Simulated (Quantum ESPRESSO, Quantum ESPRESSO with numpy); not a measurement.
Records of electronic-structure calculations.

```
! title: Band extrema and thermoelectric coefficients of CdTe
! method: DFT LDA, scalar-relativistic, plane waves, GBRV ultrasoft pseudopotentials
! program: Quantum ESPRESSO 7.5 and Quantum ESPRESSO with numpy post-processing
! settings of one run: cutoff 40 Ry, 8×8×8 k-mesh, fixed occupations, 17 bands
! cost: 5 runs, 63 s in all on 4 MPI ranks of Arm Neoverse V2, shared host (the runs of this entry)
! notes: The database entry behind the starting cell differs from later determinations by our own check (an axis about 1.1 % short against later determinations). The valence top is 3-fold degenerate, so holes have several branches whose masses depend on direction. Spin–orbit coupling, left out here, would split a branch off, which lowers the hole density of states and the p-type Seebeck coefficient. Semilocal functionals usually give gaps that are too small, and light masses that are too light along with them. Spin–orbit coupling is left out, which can shift and split bands of the heavier elements.
! gap: 0.601 eV, direct
! valence-band maximum: Γ
! conduction-band minimum: Γ
! electron masses (mₑ): 0.0492, 0.0492, 0.0492
! hole masses along [100], from the top branch down (mₑ): 0.469, 0.469, 0.0498
! hole masses along [111], from the top branch down (mₑ): 1.02, 1.02, 0.0448
! Seebeck coefficient at 300 K, p-type 1e19 cm⁻³ (x, y, z): 360, 360, 360 µV/K
CELL_PARAMETERS angstrom
0.00000 3.20500 3.20500
3.20500 0.00000 3.20500
3.20500 3.20500 0.00000
ATOMIC_POSITIONS crystal
Cd 0.00000 0.00000 0.00000
Te 0.25000 0.25000 0.25000
```

[Launcher and loader lines and one remark on files are left out of these logs.]

[Logs are printed without paths, hosts, clocks, repeated set-up lines and the standing remarks that a program may print on its own settings, such as how far it seeks lower states.]

[Hosts, paths, dates, database ids (printed as entryN), source tags and the programs' standing remarks are cut or masked in the printed files.]
